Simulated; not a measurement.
Records of electronic-structure calculations. Some values are withheld and marked by numbers in brackets.

```json
{"subject": "Magnetic state of FeBiO3 from several starts", "lattice_ang": [[5.5769, 0.0, 0.0], [-2.7884, 4.8299, 0.0], [-0.0, -3.2192, 4.6175]], "atoms": [["Fe", 0.6925, 0.8232, 0.7953], ["Fe", 0.1945, 0.821, 0.2967], ["Bi", 0.9137, 0.2625, 0.4581], ["Bi", 0.4132, 0.2621, 0.9578], ["O", 0.984, 0.794, 0.592], ["O", 0.536, 0.959, 0.607], ["O", 0.471, 0.936, 0.097], ["O", 0.367, 0.337, 0.6], ["O", 0.016, 0.348, 0.112], ["O", 0.884, 0.796, 0.115]], "method": "PBEsol with U = 4.5 eV on Fe d; plane-wave spin-polarised DFT, collinear, default PAW files, self-consistent single point (and 2 further levels or steps)", "program": "unnamed code", "settings_of_one_run": "cutoff 420 eV, 6×6×6 k-mesh, Fermi-Dirac occupations, smearing width 0.05 eV, start orbitals atoms, PAW set soft 2", "cost": "4 runs, 15 min in all on 8 threads of Arm Neoverse V1, shared host (the runs of this entry)", "notes": "In doubt: warnings of the run leave room for a lower electronic state (in some of the runs), so energies may not be the lowest and differences between runs may mislead. Functional: PBEsol with U = 4.5 eV on Fe d. The cell is a database entry; whether it is the phase that this substance takes at low temperature was not checked, so the results belong to this structure alone.", "results": {"lowest_state_found": "antiferromagnetic (initial antiferro +−)", "largest_site_moment_in_that_state": "[1]", "net_moment_a_cell_in_that_state": "0 μB", "next_state": "ferromagnetic, 248 meV a magnetic atom higher"}}
```

Q: Give the missing entries.

[1] largest site moment in that state (FeBiO3): 3.80 μB. Of the runs that finished, the antiferromagnetic state from the start «antiferro +−» lies lowest, with moments up to 3.80 μB, 248 meV a magnetic atom below the next, a ferromagnetic state.

[Logs and program files are shortened in this print: banners, set-up blocks, solver, clock and traceback lines can be left out without a mark of their own.]

[Logs are printed without paths, hosts, clocks, repeated set-up lines and the standing remarks that a program may print on its own settings, such as how far it seeks lower states.]

[Hosts, paths, dates, database ids (printed as entryN), source tags and the programs' standing remarks are cut or masked in the printed files.]

[Where a cell is said to come from a database of computed structures, the database is the Materials Project.]
